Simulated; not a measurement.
# V_Rh (0) in a 56-atom cell of MgRh2O4 (Fd-3m), part 2 of 3

Wanted: the geometry of V_Rh at charge 0 in MgRh2O4 (Fd-3m), and the states that it brings. We take a cell of 56 host atoms with 1 Rh taken out.

Plane-wave PAW DFT, PBEsol; relaxation and single points of a defect supercell.

So far: Set-up; Geometry, PBEsol.

### Step 3. Relaxation

Level of this step: plane-wave PAW DFT, PBEsol; relaxation of all atoms of a defect supercell.

Random displacements of about 0.05 Å break the site symmetry at the start, so that the relaxation can reach a distorted minimum if there is one. Forces are taken at the zone centre alone. The moment is locked at 3 μB to get this spin state; other moments, where tried, are runs of their own.

The mend: a small smearing, so that levels that cross can share an electron.

Input file q0_M3.relax_smeared/input.yaml:

```yaml
crystal:
  lattice:
    - [8.52662362, 0.0, 0.0]
    - [0.0, 8.52662362, 0.0]
    - [0.0, 0.0, 8.52662362]
  atoms:
    - { symbol: Mg, position: [0.25, 0.25, 0.75] }
    - { symbol: Mg, position: [0.25, 0.75, 0.25] }
    - { symbol: Mg, position: [0.75, 0.25, 0.25] }
    - { symbol: Mg, position: [0.75, 0.75, 0.75] }
    - { symbol: Mg, position: [0.0, 0.0, 0.5] }
    - { symbol: Mg, position: [0.0, 0.5, 0.0] }
    - { symbol: Mg, position: [0.5, 0.0, 0.0] }
    - { symbol: Mg, position: [0.5, 0.5, 0.5] }
    - { symbol: Rh, position: [0.375, 0.375, 0.125] }
    - { symbol: Rh, position: [0.375, 0.875, 0.625] }
    - { symbol: Rh, position: [0.875, 0.375, 0.625] }
    - { symbol: Rh, position: [0.875, 0.875, 0.125] }
    - { symbol: Rh, position: [0.375, 0.625, 0.875] }
    - { symbol: Rh, position: [0.875, 0.125, 0.875] }
    - { symbol: Rh, position: [0.875, 0.625, 0.375] }
    - { symbol: Rh, position: [0.125, 0.375, 0.375] }
    - { symbol: Rh, position: [0.125, 0.875, 0.875] }
    - { symbol: Rh, position: [0.625, 0.375, 0.875] }
    - { symbol: Rh, position: [0.625, 0.875, 0.375] }
    - { symbol: Rh, position: [0.125, 0.125, 0.125] }
    - { symbol: Rh, position: [0.125, 0.625, 0.625] }
    - { symbol: Rh, position: [0.625, 0.125, 0.625] }
    - { symbol: Rh, position: [0.625, 0.625, 0.125] }
    - { symbol: O, position: [0.11403531, 0.38596469, 0.61403531] }
    - { symbol: O, position: [0.11403531, 0.88596469, 0.11403531] }
    - { symbol: O, position: [0.61403531, 0.38596469, 0.11403531] }
    - { symbol: O, position: [0.61403531, 0.88596469, 0.61403531] }
    - { symbol: O, position: [0.13596469, 0.13596469, 0.36403531] }
    - { symbol: O, position: [0.13596469, 0.63596469, 0.86403531] }
    - { symbol: O, position: [0.63596469, 0.13596469, 0.86403531] }
    - { symbol: O, position: [0.63596469, 0.63596469, 0.36403531] }
    - { symbol: O, position: [0.36403531, 0.36403531, 0.36403531] }
    - { symbol: O, position: [0.36403531, 0.86403531, 0.86403531] }
    - { symbol: O, position: [0.86403531, 0.36403531, 0.86403531] }
    - { symbol: O, position: [0.86403531, 0.86403531, 0.36403531] }
    - { symbol: O, position: [0.36403531, 0.13596469, 0.13596469] }
    - { symbol: O, position: [0.36403531, 0.63596469, 0.63596469] }
    - { symbol: O, position: [0.86403531, 0.13596469, 0.63596469] }
    - { symbol: O, position: [0.86403531, 0.63596469, 0.13596469] }
    - { symbol: O, position: [0.38596469, 0.38596469, 0.88596469] }
    - { symbol: O, position: [0.38596469, 0.88596469, 0.38596469] }
    - { symbol: O, position: [0.88596469, 0.38596469, 0.38596469] }
    - { symbol: O, position: [0.88596469, 0.88596469, 0.88596469] }
    - { symbol: O, position: [0.38596469, 0.11403531, 0.61403531] }
    - { symbol: O, position: [0.38596469, 0.61403531, 0.11403531] }
    - { symbol: O, position: [0.88596469, 0.11403531, 0.11403531] }
    - { symbol: O, position: [0.88596469, 0.61403531, 0.61403531] }
    - { symbol: O, position: [0.13596469, 0.36403531, 0.13596469] }
    - { symbol: O, position: [0.13596469, 0.86403531, 0.63596469] }
    - { symbol: O, position: [0.63596469, 0.36403531, 0.63596469] }
    - { symbol: O, position: [0.63596469, 0.86403531, 0.13596469] }
    - { symbol: O, position: [0.11403531, 0.11403531, 0.88596469] }
    - { symbol: O, position: [0.11403531, 0.61403531, 0.38596469] }
    - { symbol: O, position: [0.61403531, 0.11403531, 0.38596469] }
    - { symbol: O, position: [0.61403531, 0.61403531, 0.88596469] }
  host:
    repeats: [1, 1, 1]
    atoms:
      - { symbol: Mg, position: [0.25, 0.25, 0.75] }
      - { symbol: Mg, position: [0.25, 0.75, 0.25] }
      # ... 54 more atoms of the perfect host
basis:
  ecutwfc: 420
  xc_grid: 2
hamiltonian:
  xc: pbesol
kpoints:
  mp_grid: { grid: [1, 1, 1] }
magnetization:
  spin_polarized: true
  initial_magnetization: 3
  spin_locking: { lock_magnetization: hard }
scf:
  occupations: { method: fermi_dirac, width: 0.01 }
  max_iter: 60
output:
  forces: true
  charged_corrections:
    epsilon: 7.23
    static_epsilon: 10.77
    defect_position: [0.375, 0.125, 0.375]
relax:
  f_tol: 0.02
  max_steps: 80
  random_displacement: { amplitude: 0.05, seed: 7330 }
checkpoint:
  write: "../q0_M3.relax_smeared.run"
  compress: false
  write_wavefunctions: true
  write_every: 100000
```

Launch:

```sh
$ dft run input.yaml --threads 4 --pin off --max-ram 6594MiB --backend cpu --events-out ev --progress --plain --runs-dir out
```

Numbers of over 12 decimals in the logs are rounded to 6 here.

The program printed:

```text
[...]
Crystal: 55 atoms, lattice volume = 619.914 Å³
Basis set: ecut = 420 eV, 12149 PW (Γ), exchange–correlation on 120×120×120 points (8 copies of the dense FFT grid, shifted against one another)
Bands: 320, of which v1, the nominal top of the filled ones, is band 264 counted from 1 (263 counted from 0)
Symmetry: 1 space group operations
k-points: 1
[...]
Starting moments: Σ|m| = 3 μB on 55 of 55 sites
[...]
SCF iter   1: F=—  HF=-128262.715945 eV  |F-HF|=—  |Δ(HF+E_count)|=         —  Δρ=5.59e-2 (↑5.57e-2 ↓5.59e-2)  dr2=2.52e1  dr2_m=1.52e-1  M=3.000 μB ∫|m|=3.046 μB  β_m=0.30  ethr=3.10e-3  ⟨swp⟩=6.0  Hψ=2438  notcnv=0  defer=25
[...]
SCF iter  14: F=-128310.317255 eV  HF=-128310.317257 eV  |F-HF|=1.33e-6  |Δ(HF+E_count)|=   2.23e-7  Δρ=1.15e-5 (↑1.86e-6 ↓1.15e-5)  dr2=1.54e-6  dr2_m=1.71e-7  M=3.000 μB ∫|m|=3.251 μB  ethr=1.16e-10  ⟨swp⟩=1.0  Hψ=1579  notcnv=0
SCF 1 converged in 14 iterations: F = -128310.317255 eV  dr2 = 1.54e-6
[...]
relax step   1: F+E_penalty+E_count = -128310.31725523 eV  Δ(F+E_penalty+E_count) = +0.000e0 eV  max|allowed force component| = 2.686e0 eV/Å  Δτ_max = 0.0000 Å  (14 SCF iters, dr2 threshold 1.00e-5 eV, accepted)
[... the SCF cycles and remarks between the steps are left out from here to the last step ...]
relax step   2: F+E_penalty+E_count = -128312.53830011 eV  Δ(F+E_penalty+E_count) = -2.221e0 eV  max|allowed force component| = 1.067e0 eV/Å  Δτ_max = 0.1935 Å  (9 SCF iters, dr2 threshold 1.00e-4 eV, accepted)
relax step   3: F+E_penalty+E_count = -128312.90844588 eV  Δ(F+E_penalty+E_count) = -3.701e-1 eV  max|allowed force component| = 3.290e-1 eV/Å  Δτ_max = 0.1277 Å  (9 SCF iters, dr2 threshold 7.12e-5 eV, accepted)
relax step   4: F+E_penalty+E_count = -128312.96196803 eV  Δ(F+E_penalty+E_count) = -5.352e-2 eV  max|allowed force component| = 1.111e-1 eV/Å  Δτ_max = 0.0344 Å  (10 SCF iters, dr2 threshold 1.03e-5 eV, accepted)
relax step   5: F+E_penalty+E_count = -128312.96303175 eV  Δ(F+E_penalty+E_count) = -1.064e-3 eV  max|allowed force component| = 1.016e-1 eV/Å  Δτ_max = 0.0178 Å  (11 SCF iters, dr2 threshold 1.17e-6 eV, accepted)
relax step   6: F+E_penalty+E_count = -128312.95439135 eV  Δ(F+E_penalty+E_count) = +8.640e-3 eV  max|allowed force component| = 1.565e-1 eV/Å  Δτ_max = 0.0260 Å  (10 SCF iters, dr2 threshold 1.18e-6 eV, rejected (line search))
relax step   7: F+E_penalty+E_count = -128312.96681139 eV  Δ(F+E_penalty+E_count) = -3.780e-3 eV  max|allowed force component| = 7.967e-2 eV/Å  Δτ_max = 0.0130 Å  (14 SCF iters, accepted)
relax step   8: F+E_penalty+E_count = -128312.96909682 eV  Δ(F+E_penalty+E_count) = -2.285e-3 eV  max|allowed force component| = 2.812e-2 eV/Å  Δτ_max = 0.0087 Å  (10 SCF iters, dr2 threshold 3.91e-6 eV, accepted)
relax step   9: F+E_penalty+E_count = -128312.96907633 eV  Δ(F+E_penalty+E_count) = +2.049e-5 eV  max|allowed force component| = 6.942e-2 eV/Å  Δτ_max = 0.0088 Å  (11 SCF iters, rejected (line search))
relax step  10: F+E_penalty+E_count = -128312.96909688 eV  Δ(F+E_penalty+E_count) = -6.217e-8 eV  max|allowed force component| = 2.807e-2 eV/Å  Δτ_max = 0.0000 Å  (10 SCF iters, accepted)
relax step  11: F+E_penalty+E_count = -128312.96908069 eV  Δ(F+E_penalty+E_count) = +1.619e-5 eV  max|allowed force component| = 6.921e-2 eV/Å  Δτ_max = 0.0087 Å  (11 SCF iters, rejected (line search))
relax step  12: F+E_penalty+E_count = -128312.97026593 eV  Δ(F+E_penalty+E_count) = -1.169e-3 eV  max|allowed force component| = 1.491e-2 eV/Å  Δτ_max = 0.0042 Å  (10 SCF iters, accepted)
relax step  13: F+E_penalty+E_count = -128312.97104551 eV  Δ(F+E_penalty+E_count) = -7.796e-4 eV  max|allowed force component| = 4.048e-2 eV/Å  Δτ_max = 0.0074 Å  (10 SCF iters, accepted)
relax step  14: F+E_penalty+E_count = -128312.97184546 eV  Δ(F+E_penalty+E_count) = -7.999e-4 eV  max|allowed force component| = 3.750e-2 eV/Å  Δτ_max = 0.0025 Å  (10 SCF iters, dr2 threshold 4.63e-7 eV, accepted)
relax step  15: F+E_penalty+E_count = -128312.97282875 eV  Δ(F+E_penalty+E_count) = -9.833e-4 eV  max|allowed force component| = 3.148e-2 eV/Å  Δτ_max = 0.0097 Å  (11 SCF iters, dr2 threshold 1.21e-6 eV, accepted)
relax step  16: F+E_penalty+E_count = -128312.97257152 eV  Δ(F+E_penalty+E_count) = +2.572e-4 eV  max|allowed force component| = 4.053e-2 eV/Å  Δτ_max = 0.0067 Å  (10 SCF iters, dr2 threshold 6.99e-7 eV, rejected (line search))
SCF iter   1: F=—  HF=-128312.974041 eV  |F-HF|=—  |Δ(HF+E_count)|=         —  Δρ=6.19e-4 (↑5.78e-4 ↓6.19e-4)  dr2=1.53e-3  dr2_m=2.01e-4  M=3.000 μB ∫|m|=3.204 μB  β_m=0.65  ethr=3.00e-6  ⟨swp⟩=4.5  Hψ=1359  notcnv=0  defer=98
[...]
SCF iter  11: F=-128312.973423 eV  HF=-128312.973423 eV  |F-HF|=8.57e-9  |Δ(HF+E_count)|=   2.75e-9  Δρ=7.78e-7 (↑2.85e-7 ↓7.78e-7)  dr2=9.71e-9  dr2_m=6.36e-10  M=3.000 μB ∫|m|=3.204 μB  ethr=4.84e-12  ⟨swp⟩=1.0  Hψ=1309  notcnv=0
SCF 17 converged in 11 iterations: F = -128312.973423 eV  dr2 = 9.71e-9
relax step  17: F+E_penalty+E_count = -128312.97342302 eV  Δ(F+E_penalty+E_count) = -5.943e-4 eV  max|allowed force component| = 9.680e-3 eV/Å  Δτ_max = 0.0033 Å  (11 SCF iters, accepted)
NSCF: frozen V_eff on 1 k-points
the band table was solved once a step of the walk had ended and its energy, with any forces and stress, was formed, with the checks that follow a solve (2306 applications of the Hamiltonian). They found nothing against the state; [...]
SCF converged after 11 iterations
Stability checked in part: among states of this total moment the steps that led to this state did not find it unstable. No probe was made; neither looks for a lower state of another moment (fixed_total_moment; see scf.lower_state_search)
Magnetization: 3.0000 μB (265.0000 up, 262.0000 down)
Absolute magnetization: 3.1217 μB (∫|ρ↑−ρ↓|, with the PAW one-centre terms)
[...]
Per-site moments (μB) at R_I (Å): [(4.418315606935007e-5, 0.806943), (4.4284669917491616e-5, 0.806717), (4.356182218399038e-5, 0.806088), [... 52 left out ...]
Free energy (F): -128312.973423 eV
[...]
Internal energy: -128312.959187 eV  (E = F + TS)
E sigma→0 (E₀):  -128312.966305 eV
Entropy (-TS):   -0.014236 eV (-0.259 meV/atom)
Fermi energy:    11.620574 (↑ 12.116047, ↓ 11.433815) eV
[...]
--- Forces (eV/Å), atoms counted from 1 ---
  atom   1  Mg    -0.00250115     0.00141822    -0.00032681
  atom   2  Mg    -0.00251700     0.00037696    -0.00084956
  [... 7 atoms left out ...]
  atom  10  Rh    -0.00464718     0.00317214    -0.00348704
  [... 5 atoms left out ...]
  atom  16  Rh    -0.00431750     0.00305875     0.00968012
  [... 2 atoms left out ...]
  atom  19  Rh     0.00414420    -0.00284888    -0.00282297
  atom  20  Rh    -0.00468226    -0.00832533    -0.00455686
  [... 7 atoms left out ...]
  atom  28  O      0.00257256     0.00125846    -0.00204711
  [... 3 atoms left out ...]
  atom  32  O      0.00365664    -0.00164060     0.00109455
  [... 3 atoms left out ...]
  atom  36  O      0.00374337    -0.00104592     0.00126964
  [... 4 atoms left out ...]
  atom  41  O     -0.00142347    -0.00111184     0.00153145
  [... 2 atoms left out ...]
  atom  44  O     -0.00085463     0.00016719     0.00193977
  [... 9 atoms left out ...]
  atom  54  O     -0.00217855    -0.00236250     0.00314538
  [... 1 atom left out ...]
  max |Σ_I F_I| component: 1.64e-5 eV/Å
--- Band table (eV) ---
[...]
--- Relaxed structure (17 steps of the walk, 13 accepted, 0 SCFs on fresh bases) ---
  F+E_penalty+E_count = -128312.97342302 eV   max|allowed force component| = 9.680e-3 eV/Å
  atoms:
    - { symbol: Mg, position: [0.252859, 0.246440, 0.749107] }
    - { symbol: Mg, position: [0.252849, 0.749485, 0.252097] }
    [... 7 atoms left out ...]
    - { symbol: Rh, position: [0.374744, 0.876227, 0.622355] }
    [... 5 atoms left out ...]
    - { symbol: Rh, position: [0.124771, 0.374398, 0.372693] }
    [... 2 atoms left out ...]
    - { symbol: Rh, position: [0.622716, 0.876490, 0.374299] }
    - { symbol: Rh, position: [0.124806, 0.125904, 0.124248] }
    [... 7 atoms left out ...]
    - { symbol: O, position: [0.109021, 0.146139, 0.352525] }
    [... 3 atoms left out ...]
    - { symbol: O, position: [0.352926, 0.390019, 0.352526] }
    [... 3 atoms left out ...]
    - { symbol: O, position: [0.352950, 0.146107, 0.108683] }
    [... 4 atoms left out ...]
    - { symbol: O, position: [0.395552, 0.858247, 0.394972] }
    [... 2 atoms left out ...]
    - { symbol: O, position: [0.395601, 0.103562, 0.640265] }
    [... 9 atoms left out ...]
    - { symbol: O, position: [0.641181, 0.103776, 0.394822] }
    [... 1 atom left out ...]
```

It took 3.3 min on 4 threads of Arm Neoverse V2, shared host; peak memory 1.5 GiB.

Step by step:

```csv
step,energy less that of the first step (eV),largest force component (eV/Å)
1,0.0000,2.6864
2,-2.2210,1.0670
3,-2.5912,0.3290
4,-2.6447,0.1111
5,-2.6458,0.1016
6,-2.6371,0.1565
7,-2.6496,0.0797
8,-2.6518,0.0281
9,-2.6518,0.0694
10,-2.6518,0.0281
11,-2.6518,0.0692
12,-2.6530,0.0149
13,-2.6538,0.0405
14,-2.6546,0.0375
15,-2.6556,0.0315
16,-2.6553,0.0405
17,-2.6562,0.0097
```

Relaxation steps 6, 9, 11, 16 were tried and not accepted.

The atoms that moved most (Å, from the sites as typed, ahead of the random displacement, the mean shift of all atoms taken out):

```csv
atom,dx,dy,dz,length
O54,0.237,-0.085,0.085,0.266
O41,0.087,-0.234,0.087,0.264
O44,0.087,-0.087,0.233,0.264
O28,-0.225,0.089,-0.088,0.257
O32,-0.090,0.224,-0.088,0.257
O36,-0.089,0.089,-0.223,0.256
Mg5,-0.011,0.034,-0.034,0.049
Mg7,-0.034,0.034,-0.011,0.049
```

The largest force component ends at 0.0097 eV/Å, within the tolerance of 0.02 eV/Å. The energy fell by 2.66 eV, counted from the randomly displaced start.

Neighbours of the ideal centre at the end:

```csv
atom,distance (Å)
O32,2.276
O44,2.276
O54,2.283
O28,2.283
O36,2.286
O41,2.288
Rh22,2.984
Rh10,2.991
Rh19,2.992
Rh16,3.012
Rh9,3.015
Rh20,3.020
```

(Part 2 of 3 ends here.)

[Logs are printed without paths, hosts, clocks, repeated set-up lines and the standing remarks that a program may print on its own settings, such as how far it seeks lower states.]

[Hosts, paths, dates, database ids (printed as entryN), source tags and the programs' standing remarks are cut or masked in the printed files.]

[A defect's name tells the site on which it was built; relaxed atoms can leave that site.]

[For some hosts the program warned that the k-mesh of the response run may be too coarse for force constants and the static dielectric constant; such warnings are not shown here.]
